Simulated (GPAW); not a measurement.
Records of electronic-structure calculations.

### KF (Pm-3m): one start, several treatments of the self-energy

The structure is cubic, space group Pm-3m (No. 221). Conventional cell: a = 3.259 Å, b = 3.259 Å, c = 3.259 Å, α = 90.00°, β = 90.00°, γ = 90.00°. K has 8 F at 2.82 Å nearest. Nearest to F lie 8 K at 2.82 Å. Farther neighbours and most contacts between anions are not listed.

| Property | Result |
| --- | --- |
| method | DFT, LDA, plane waves, PAW (and 3 further levels or steps) |
| program | GPAW 26.7.0 |
| settings of one run | cutoff 600 eV, GPAW PAW setups 1.2.1 data release, 4×4×4 k-mesh, nbands 320 |
| cost | 6 runs, 5.5 min in all on 4 MPI ranks of Arm Neoverse V2, shared host (the runs of this entry) |
| notes | The cell and positions are those that the Materials Project relaxed with its own functionals (PBE, PBE+U or r2SCAN), kept fixed. This is not the form that KF usually takes at ambient conditions. Bands and cutoff are finite, so the gap is not at the basis limit. The miss can reach some tenths of an eV and take either sign; the mesh is an error of its own. The program warns of a poor linear fit in the extrapolation of some level, so the extrapolated values are rough. The 4×4×4 mesh is coarse for this cell, which bears on the long-range parts of exchange and screening. |
| G0W0, Godby-Needs plasmon pole | 9.635 eV |
| one-shot HSE06 | 8.675 eV |
| G0W0, extrapolated in the cutoff | 9.811 eV |
| one-shot PBE0 | 9.481 eV |
| G0W0, full frequency, Hilbert transform | 9.686 eV |
| known limits | not at the basis limit; coarse k mesh |

One-shot HSE06: −0.960 eV against G0W0, Godby-Needs plasmon pole. G0W0, extrapolated in the cutoff: +0.175 eV against G0W0, Godby-Needs plasmon pole, at other bands or cutoff, so not like for like.

[Runs of the session that timed out or met a known fault of the program may be left out.]

[Hosts, paths, dates, database ids (printed as entryN), source tags and the programs' standing remarks are cut or masked in the printed files.]
